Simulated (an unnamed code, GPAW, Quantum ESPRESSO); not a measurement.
# Angle-resolved view of monolayer T-VS2, part 6 of 8

Wanted: the bands by layer, the work function or ionisation potential, and valence spectra of monolayer T-VS2.

unnamed code, Quantum ESPRESSO 7.5 and GPAW 26.7.0; DFT, PBEsol, plane-wave PAW, default files, scalar-relativistic (the session's first sound run).

So far, work function, upper face (eV): step 3 (relaxing the atoms, PBEsol) 5.62; step 4 (layer-resolved bands, DOS and potential, PBEsol) 5.62; step 6 (Quantum ESPRESSO: planar potential) 5.61.

## Step 8: Quantum ESPRESSO: bands

Level of this step: DFT, PBEsol, plane waves, ultrasoft GBRV pseudopotentials, scalar-relativistic (Quantum ESPRESSO).

The bands are solved at chosen points on the fixed potential, and their plane-wave coefficients give each state's share by layer.

bands.in reads:

```
&control
  calculation = 'bands'
  prefix = 'pes'
  outdir = './tmp'
  pseudo_dir = './pp'
  verbosity = 'high'
/
&system
  ibrav = 0
  nat = 3
  ntyp = 2
  ecutwfc = 40.0
  ecutrho = 200.0
  occupations = 'smearing'
  nbnd = 21
  smearing = 'fd'
  degauss = 0.00367
  nspin = 2
  starting_magnetization(2) = 0.154
/
&electrons
  conv_thr = 1.8e-08
  mixing_beta = 0.3
  electron_maxstep = 120
  mixing_mode = 'local-TF'
  diago_full_acc = .true.
/
ATOMIC_SPECIES
S 32.0600 s_pbesol_v1.4.uspp.F.UPF
V 50.9415 v_pbesol_v1.4.uspp.F.UPF
CELL_PARAMETERS angstrom
 3.264513223 0.000000000 0.000000000
 1.632254186 2.827174616 0.000000000
 0.000000000 0.000000000 17.849477930
ATOMIC_POSITIONS crystal
S 0.777374790 0.559444426 0.579105297
V 0.444038951 0.226129449 0.500000000
S 0.110703112 0.892814473 0.420894703
K_POINTS crystal
48
 -0.33333333 0.33333333 0.00000000 1
 -0.36666667 0.31666667 0.00000000 1
 -0.40000000 0.30000000 0.00000000 1
 -0.43333333 0.28333333 0.00000000 1
 -0.46666667 0.26666667 0.00000000 1
 0.50000000 0.25000000 0.00000000 1
 ! [... 40 more points ...]
 -0.36666667 0.26666667 0.00000000 1
 -0.35000000 0.30000000 0.00000000 1
```

Started as:

```sh
OMP_NUM_THREADS=1 mpirun -n 4 pw.x -nk 4 -in bands.in > bands.out
```

What it wrote:

```text
[banner, memory and clock lines left out]
Program PWSCF v.7.5 starts

          URL

     Atomic positions and unit cell read from directory:
     ./tmp/pes.save/

     G-vector sticks info

     bravais-lattice index     =            0
     lattice parameter (alat)  =       6.1690  a.u.
     unit-cell volume          =    1111.7143 (a.u.)^3
     number of atoms/cell      =            3
     number of atomic types    =            2
     number of electrons       =        25.00
     number of Kohn-Sham states=           21
     kinetic-energy cutoff     =      40.0000  Ry
     charge density cutoff     =     200.0000  Ry
     Exchange-correlation= SLA  PW   PSX  PSC
                           (   1   4  10   8   0   0   0)

     celldm(1)=   6.169036  celldm(2)=   0.000000  celldm(3)=   0.000000
     celldm(4)=   0.000000  celldm(5)=   0.000000  celldm(6)=   0.000000

     crystal axes: (cart. coord. in units of alat)
               a(1) = (   1.000000   0.000000   0.000000 )
               a(2) = (   0.499999   0.866033   0.000000 )
               a(3) = (   0.000000   0.000000   5.467730 )

     reciprocal axes: (cart. coord. in units 2 pi/alat)
               b(1) = (  1.000000 -0.577345  0.000000 )
               b(2) = (  0.000000  1.154691  0.000000 )
               b(3) = (  0.000000  0.000000  0.182891 )

     PseudoPot. # 1 for S  read from file:
     ./pp/s_pbesol_v1.4.uspp.F.UPF
     Pseudo is Ultrasoft + core correction, Zval =  6.0
     Generated by new atomic code, or converted to UPF format
     Using radial grid of  907 points,  6 beta functions with:
                l(1) =   0
                l(2) =   0
                l(3) =   1
                l(4) =   1
                l(5) =   2
                l(6) =   2
     Q(r) pseudized with  8 coefficients,  rinner =    1.300   1.300   1.300
                                                       1.300   1.300

     PseudoPot. # 2 for V  read from file:
     ./pp/v_pbesol_v1.4.uspp.F.UPF
     Pseudo is Ultrasoft + core correction, Zval = 13.0
     Generated by new atomic code, or converted to UPF format
     Using radial grid of  853 points,  6 beta functions with:
                l(1) =   0
                l(2) =   0
                l(3) =   1
                l(4) =   1
                l(5) =   2
                l(6) =   2
     Q(r) pseudized with  8 coefficients,  rinner =    1.100   1.100   1.100
                                                       1.100   1.100

     atomic species   valence    mass     pseudopotential
     S                 6.00    32.06000     S ( 1.00)
     V                13.00    50.94150     V ( 1.00)

     Starting magnetic structure
     atomic species   magnetization
     S               0.000
     V               0.154

     No symmetry found

                                    s                        frac. trans.

      isym =  1     identity

 cryst.   s( 1) = (     1          0          0      )
                  (     0          1          0      )
                  (     0          0          1      )

 cart.    s( 1) = (  1.0000000  0.0000000  0.0000000 )
                  (  0.0000000  1.0000000  0.0000000 )
                  (  0.0000000  0.0000000  1.0000000 )

   Cartesian axes

     site n.     atom                  positions (alat units)
         1        S      tau(   1) = (   1.0570966   0.4844971   3.1663916  )
         2        V      tau(   2) = (   0.5571035   0.1958355   2.7338652  )
         3        S      tau(   3) = (   0.5571097   0.7732064   2.3013387  )

   Crystallographic axes

     site n.     atom                  positions (cryst. coord.)
         1        S      tau(   1) = (  0.7773748  0.5594444  0.5791053  )
         2        V      tau(   2) = (  0.4440390  0.2261294  0.5000000  )
         3        S      tau(   3) = (  0.1107031  0.8928145  0.4208947  )

     number of k points=    48  Fermi-Dirac smearing, width (Ry)=  0.0037
                       cart. coord. in units 2pi/alat
        k(    1) = (  -0.3333333   0.5773452   0.0000000), wk =   0.0208333
        k(    2) = (  -0.3666667   0.5773452   0.0000000), wk =   0.0208333
        k(    3) = (  -0.4000000   0.5773452   0.0000000), wk =   0.0208333
        k(    4) = (  -0.4333333   0.5773451   0.0000000), wk =   0.0208333
        k(    5) = (  -0.4666667   0.5773451   0.0000000), wk =   0.0208333
        k(    6) = (   0.5000000   0.0000004   0.0000000), wk =   0.0208333
        k(    7) = (   0.4666667   0.0000004   0.0000000), wk =   0.0208333
        k(    8) = (   0.4333333   0.0000004   0.0000000), wk =   0.0208333
        k(    9) = (   0.4000000   0.0000003   0.0000000), wk =   0.0208333
        k(   10) = (   0.3666667   0.0000003   0.0000000), wk =   0.0208333
        k(   11) = (   0.3333333   0.0000003   0.0000000), wk =   0.0208333
        k(   12) = (   0.3000000   0.0000003   0.0000000), wk =   0.0208333
        k(   13) = (   0.2666667   0.0000002   0.0000000), wk =   0.0208333
        k(   14) = (   0.2333333   0.0000002   0.0000000), wk =   0.0208333
        k(   15) = (   0.2000000   0.0000002   0.0000000), wk =   0.0208333
        k(   16) = (   0.1666667   0.0000001   0.0000000), wk =   0.0208333
[...]
cryst. coord.
[...]
k(   41) = (  -0.4666667   0.0666667   0.0000000), wk =   0.0208333
        k(   42) = (  -0.4500000   0.1000000   0.0000000), wk =   0.0208333
        k(   43) = (  -0.4333333   0.1333333   0.0000000), wk =   0.0208333
        k(   44) = (  -0.4166667   0.1666667   0.0000000), wk =   0.0208333
        k(   45) = (  -0.4000000   0.2000000   0.0000000), wk =   0.0208333
        k(   46) = (  -0.3833333   0.2333333   0.0000000), wk =   0.0208333
        k(   47) = (  -0.3666667   0.2666667   0.0000000), wk =   0.0208333
        k(   48) = (  -0.3500000   0.3000000   0.0000000), wk =   0.0208333

     Dense  grid:    53023 G-vectors     FFT dimensions: (  27,  27, 160)

     Smooth grid:    38175 G-vectors     FFT dimensions: (  25,  25, 135)

[...]
k =-0.4667 0.5773 0.0000 (  4746 PWs)   bands (ev):

   -65.9031 -39.9476 -39.9098 -39.7688 -13.3016 -13.1531  -6.0823  -5.8732
    -4.8510  -4.2574  -4.0749  -3.4132  -0.7736  -0.3354  -0.2965   1.1252
     2.1288   6.3354   6.3424   7.3002   8.1446

          k = 0.5000 0.0000 0.0000 (  4742 PWs)   bands (ev):

   -65.9036 -39.9470 -39.9039 -39.7698 -13.4212 -13.1895  -6.0030  -5.8626
    -4.6426  -4.2132  -4.2002  -3.2412  -0.8274  -0.3444  -0.2691   1.0763
     2.1960   6.2056   6.4115   7.3055   7.8284

          k = 0.4667 0.0000 0.0000 (  4746 PWs)   bands (ev):

   -65.9042 -39.9448 -39.8981 -39.7710 -13.5627 -13.2342  -5.8654  -5.8386
    -4.4999  -4.2987  -4.1336  -3.0598  -0.9026  -0.3544  -0.2179   1.0504
     2.2090   6.1192   6.4308   7.2173   7.6405

          k = 0.4333 0.0000 0.0000 (  4750 PWs)   bands (ev):

   -65.9050 -39.9410 -39.8925 -39.7724 -13.7209 -13.2860  -5.7986  -5.6771
    -4.5844  -4.2070  -4.0204  -2.8740  -0.9863  -0.3657  -0.1546   1.0480
     2.1675   6.0531   6.3168   7.1352   7.5174

          k = 0.4000 0.0000 0.0000 (  4734 PWs)   bands (ev):

[...]
2.0798   5.9706   6.0796   7.0080   7.5104

          k = 0.3667 0.0000 0.0000 (  4744 PWs)   bands (ev):

[...]
1.9595   5.7990   5.8429   6.7719   7.4633

          k = 0.3333 0.0000 0.0000 (  4754 PWs)   bands (ev):

[...]
1.8230   5.5174   5.6694   6.5078   7.3736

          k = 0.3000 0.0000 0.0000 (  4746 PWs)   bands (ev):

[...]
1.6881   5.2507   5.4693   6.2503   7.2741

          k = 0.2667 0.0000 0.0000 (  4742 PWs)   bands (ev):

[...]
1.5750   5.0052   5.2631   6.0101   7.1363

          k = 0.2333 0.0000 0.0000 (  4724 PWs)   bands (ev):

[...]
1.6509   4.7838   5.0649   5.7912   6.9577

          k = 0.2000 0.0000 0.0000 (  4733 PWs)   bands (ev):

[...]
1.8036   4.5877   4.8834   5.5953   6.7435

          k = 0.1667 0.0000 0.0000 (  4735 PWs)   bands (ev):

[...]
1.9432   4.4178   4.7237   5.4233   6.4974

          k = 0.1333 0.0000 0.0000 (  4741 PWs)   bands (ev):

[...]
k = 0.1000 0.0000 0.0000 (  4751 PWs)   bands (ev):

[...]
k = 0.0667 0.0000 0.0000 (  4779 PWs)   bands (ev):

[...]
k = 0.0333 0.0000 0.0000 (  4779 PWs)   bands (ev):

[...]
k = 0.0000 0.0000 0.0000 (  4771 PWs)   bands (ev):

[...]
k = 0.0278-0.0160 0.0000 (  4779 PWs)   bands (ev):

[...]
k = 0.0556-0.0321 0.0000 (  4767 PWs)   bands (ev):

[...]
k = 0.0833-0.0481 0.0000 (  4751 PWs)   bands (ev):

[...]
k = 0.1111-0.0641 0.0000 (  4731 PWs)   bands (ev):

[...]
k = 0.1389-0.0802 0.0000 (  4733 PWs)   bands (ev):

[...]
k = 0.1667-0.0962 0.0000 (  4731 PWs)   bands (ev):

[...]
k = 0.1944-0.1123 0.0000 (  4735 PWs)   bands (ev):

[...]
k = 0.2222-0.1283 0.0000 (  4743 PWs)   bands (ev):

[...]
k = 0.2500-0.1443 0.0000 (  4735 PWs)   bands (ev):

[...]
k = 0.2778-0.1604 0.0000 (  4743 PWs)   bands (ev):

[...]
k = 0.3056-0.1764 0.0000 (  4741 PWs)   bands (ev):

[...]
k = 0.3333-0.1924 0.0000 (  4749 PWs)   bands (ev):

[...]
k = 0.3611-0.2085 0.0000 (  4749 PWs)   bands (ev):

[...]
k = 0.3889-0.2245 0.0000 (  4752 PWs)   bands (ev):

[...]
k = 0.4167-0.2406 0.0000 (  4744 PWs)   bands (ev):

[...]
k = 0.4444-0.2566 0.0000 (  4758 PWs)   bands (ev):

[...]
k =-0.4833 0.3175 0.0000 (  4750 PWs)   bands (ev):

[...]
k =-0.4667 0.3464 0.0000 (  4776 PWs)   bands (ev):

[...]
k =-0.4500 0.3753 0.0000 (  4766 PWs)   bands (ev):

[...]
k =-0.4333 0.4041 0.0000 (  4760 PWs)   bands (ev):

[...]
k =-0.4167 0.4330 0.0000 (  4748 PWs)   bands (ev):

[...]
k =-0.4000 0.4619 0.0000 (  4746 PWs)   bands (ev):

[...]
k =-0.3833 0.4907 0.0000 (  4744 PWs)   bands (ev):

[...]
k =-0.3667 0.5196 0.0000 (  4730 PWs)   bands (ev):

[...]
k =-0.3500 0.5485 0.0000 (  4760 PWs)   bands (ev):

[...]
------ SPIN DOWN ----------

          k =-0.3333 0.5773 0.0000 (  4764 PWs)   bands (ev):

[...]
k =-0.3667 0.5773 0.0000 (  4756 PWs)   bands (ev):

[...]
k = 0.2333 0.0000 0.0000 (  4724 PWs)   bands (ev):

[...]
k = 0.2000 0.0000 0.0000 (  4733 PWs)   bands (ev):

[...]
k = 0.1667 0.0000 0.0000 (  4735 PWs)   bands (ev):

[...]
k = 0.1333 0.0000 0.0000 (  4741 PWs)   bands (ev):

[...]
k = 0.1000 0.0000 0.0000 (  4751 PWs)   bands (ev):

[...]
k = 0.0667 0.0000 0.0000 (  4779 PWs)   bands (ev):

[...]
k = 0.0333 0.0000 0.0000 (  4779 PWs)   bands (ev):

[...]
k = 0.0000 0.0000 0.0000 (  4771 PWs)   bands (ev):

[...]
k = 0.3056-0.1764 0.0000 (  4741 PWs)   bands (ev):

[...]
k = 0.3333-0.1924 0.0000 (  4749 PWs)   bands (ev):

[...]
k = 0.3611-0.2085 0.0000 (  4749 PWs)   bands (ev):

[...]
k = 0.3889-0.2245 0.0000 (  4752 PWs)   bands (ev):

[...]
k = 0.4167-0.2406 0.0000 (  4744 PWs)   bands (ev):

[...]
k = 0.4444-0.2566 0.0000 (  4758 PWs)   bands (ev):

[...]
k = 0.4722-0.2726 0.0000 (  4750 PWs)   bands (ev):

[...]
k = 0.5000-0.2887 0.0000 (  4760 PWs)   bands (ev):

[...]
k =-0.4667 0.3464 0.0000 (  4776 PWs)   bands (ev):

[...]
2.6600   5.3595   5.4520   6.8305   7.4701

          k =-0.4500 0.3753 0.0000 (  4766 PWs)   bands (ev):

[...]
2.6184   5.5891   5.6187   7.1064   7.5899

          k =-0.4333 0.4041 0.0000 (  4760 PWs)   bands (ev):

[...]
2.5581   5.8075   5.8406   7.4815   7.7205

          k =-0.4167 0.4330 0.0000 (  4748 PWs)   bands (ev):

[...]
2.4778   5.9868   6.0990   7.6624   7.9237

          k =-0.4000 0.4619 0.0000 (  4746 PWs)   bands (ev):

   -65.3017 -39.3883 -39.3383 -39.1319 -13.2282 -13.1509  -6.4372  -5.6965
    -4.6015  -4.2119  -3.7721  -3.4463  -0.4509   0.1725   0.3465   1.6126
     2.3769   6.1334   6.3613   7.4711   8.3751

          k =-0.3833 0.4907 0.0000 (  4744 PWs)   bands (ev):

   -65.3015 -39.3836 -39.3457 -39.1315 -13.1853 -13.1369  -6.2753  -5.7021
    -4.8836  -4.2162  -3.7885  -3.5424  -0.3200   0.2059   0.2879   1.5801
     2.2566   6.2360   6.6248   7.3003   8.7319

          k =-0.3667 0.5196 0.0000 (  4730 PWs)   bands (ev):

   -65.3013 -39.3783 -39.3531 -39.1312 -13.1483 -13.1249  -6.0950  -5.7131
    -5.1724  -4.2030  -3.7733  -3.6396  -0.2152   0.2243   0.2376   1.6102
     2.1202   6.2927   6.8773   7.1879   8.6650

          k =-0.3500 0.5485 0.0000 (  4760 PWs)   bands (ev):

   -65.3012 -39.3727 -39.3602 -39.1309 -13.1224 -13.1164  -5.9014  -5.7282
    -5.4336  -4.1819  -3.7545  -3.7170  -0.1481   0.2096   0.2256   1.6970
     1.9739   6.3119   7.0811   7.1416   8.4141

     XML data file, pseudopotentials, collected wavefunctions

```

A(k,E), total, spin up over k along the path and E. Zero: Fermi level.

Values in eV⁻¹, 12 rows by 16 columns, each cell a mean:
```
1.88 0.96 0.79 1.72 1.89 0.92 0.16 0.48 1.16 1.26 1.08 0.27 0.18 0.82 1.16 1.92
0.19 0.36 0.54 0.31 0.20 0.12 0.08 0.10 0.18 0.25 0.21 0.19 0.18 0.17 0.19 0.18
2.63 2.47 2.10 2.00 2.06 2.05 1.41 1.88 2.06 2.03 1.97 1.95 1.94 1.97 2.17 2.59
0.52 0.73 1.06 1.12 1.13 1.32 3.28 1.93 1.16 1.00 0.51 0.29 0.31 1.03 1.00 0.56
0.07 0.08 0.18 0.95 1.28 2.45 0.87 1.95 2.19 1.76 1.26 1.53 1.56 0.26 0.08 0.07
0.14 0.66 1.02 0.75 1.68 0.78 1.04 0.84 0.94 0.66 1.60 1.53 1.43 1.66 0.44 0.14
2.83 2.21 1.93 1.73 1.31 1.15 1.76 1.40 1.24 1.64 1.09 1.19 1.28 1.50 2.40 2.82
0.49 1.47 1.40 1.31 0.93 1.05 0.43 0.80 1.08 0.87 1.30 1.12 1.09 1.20 1.53 0.52
2.74 1.73 2.01 1.85 1.35 0.50 0.16 0.25 0.94 1.81 1.64 1.08 1.04 1.04 1.13 2.59
0.36 0.55 0.14 0.07 0.11 0.64 0.96 0.87 0.27 0.08 0.39 1.02 0.60 0.87 1.06 0.51
0.04 0.04 0.03 0.02 0.02 0.03 0.03 0.03 0.02 0.02 0.03 0.10 0.54 0.27 0.07 0.04
0.02 0.02 0.02 0.01 0.01 0.01 0.01 0.01 0.01 0.01 0.01 0.02 0.03 0.02 0.02 0.02
```
Columns: k along the path (Å⁻¹) from 0 to 3.04; rows upwards: E (eV) from -7.7 to 2.86.

Peaks of A(k,E) at the labelled points: for each region the eleven nearest the zero at most, each over 6 % of that point's highest, and the highest may be left out; weight and spread sum the levels within three half widths or 0.3 eV, so near peaks share levels. Peaks of the spectral function, the first 40 of 79 rows:

```
point  weight on  E (eV)  A (1/eV)  weight near the peak  rms spread of levels (eV)
    K      total   -4.74     15.33                     6                       0.08
    K      total   -3.18     8.542                     2                       0.01
    K      total   -2.82     11.81                     4                      0.051
    K      total   -2.76      11.7                     4                      0.051
    K      total     0.3      4.41                     1                          0
    K      total     0.7     8.937                     3                      0.082
    K      total    0.86     5.938                     3                      0.082
    K      total    1.22     8.444                     2                          0
    K      total    2.58     8.576                     4                      0.133
    K      total    2.84     8.591                     4                      0.133
    K        top   -4.74      4.03                 1.597                      0.081
    K        top   -3.18     3.042                 0.729                       0.01
    K        top   -2.82     3.244                 1.089                      0.051
    K        top   -2.76     3.218                 1.089                      0.051
    K        top     0.7     0.987                 0.269                      0.057
    K        top    1.22     0.923                 0.221                          0
    K        top    2.58     1.595                 0.737                      0.133
    K        top    2.84     1.562                 0.737                      0.133
    K     middle   -4.76     2.822                 1.048                      0.074
    K     middle   -3.16     0.543                 0.079                       0.01
    K     middle   -2.82      3.44                 1.193                      0.051
    K     middle     0.3     2.912                 0.667                          0
    K     middle     0.7     5.613                 1.914                      0.083
    K     middle    0.86     3.852                 1.914                      0.083
    K     middle    1.22     5.389                 1.279                          0
    K     middle    2.58     3.843                 1.809                      0.133
    K     middle    2.84     3.935                 1.809                      0.133
    Γ      total   -5.28     5.519                     2                      0.055
    Γ      total    -5.2     5.519                     2                      0.055
    Γ      total   -3.14     9.504                     4                      0.084
    Γ      total   -2.98     9.462                     4                      0.084
    Γ      total   -1.78     8.056                     2                      0.002
    Γ      total   -0.52     8.416                     2                          0
    Γ      total    0.18     19.87                     7                      0.061
    Γ      total    0.64     4.762                     1                          0
    Γ        top   -5.28     1.393                 0.508                      0.055
    Γ        top    -5.2     1.403                 0.508                      0.055
    Γ        top   -3.14     1.391                 0.597                      0.084
    Γ        top   -2.98     1.455                 0.597                      0.084
    Γ        top   -1.78      2.31                 0.578                      0.002
```

Levels are drawn here with a half width of 0.08 eV, so heights of A(k,E) don't compare between steps with other widths.

(Part 6 of 8 ends here.)

[Logs are printed without paths, hosts, clocks, repeated set-up lines and the standing remarks that a program may print on its own settings, such as how far it seeks lower states.]

[Hosts, paths, dates, database ids (printed as entryN), source tags and the programs' standing remarks are cut or masked in the printed files.]

[Maps of the electrostatic potential energy from the unnamed code leave out the sawtooth potential of an applied field or a dipole correction, so their vacuum need not be flat; work functions include it.]
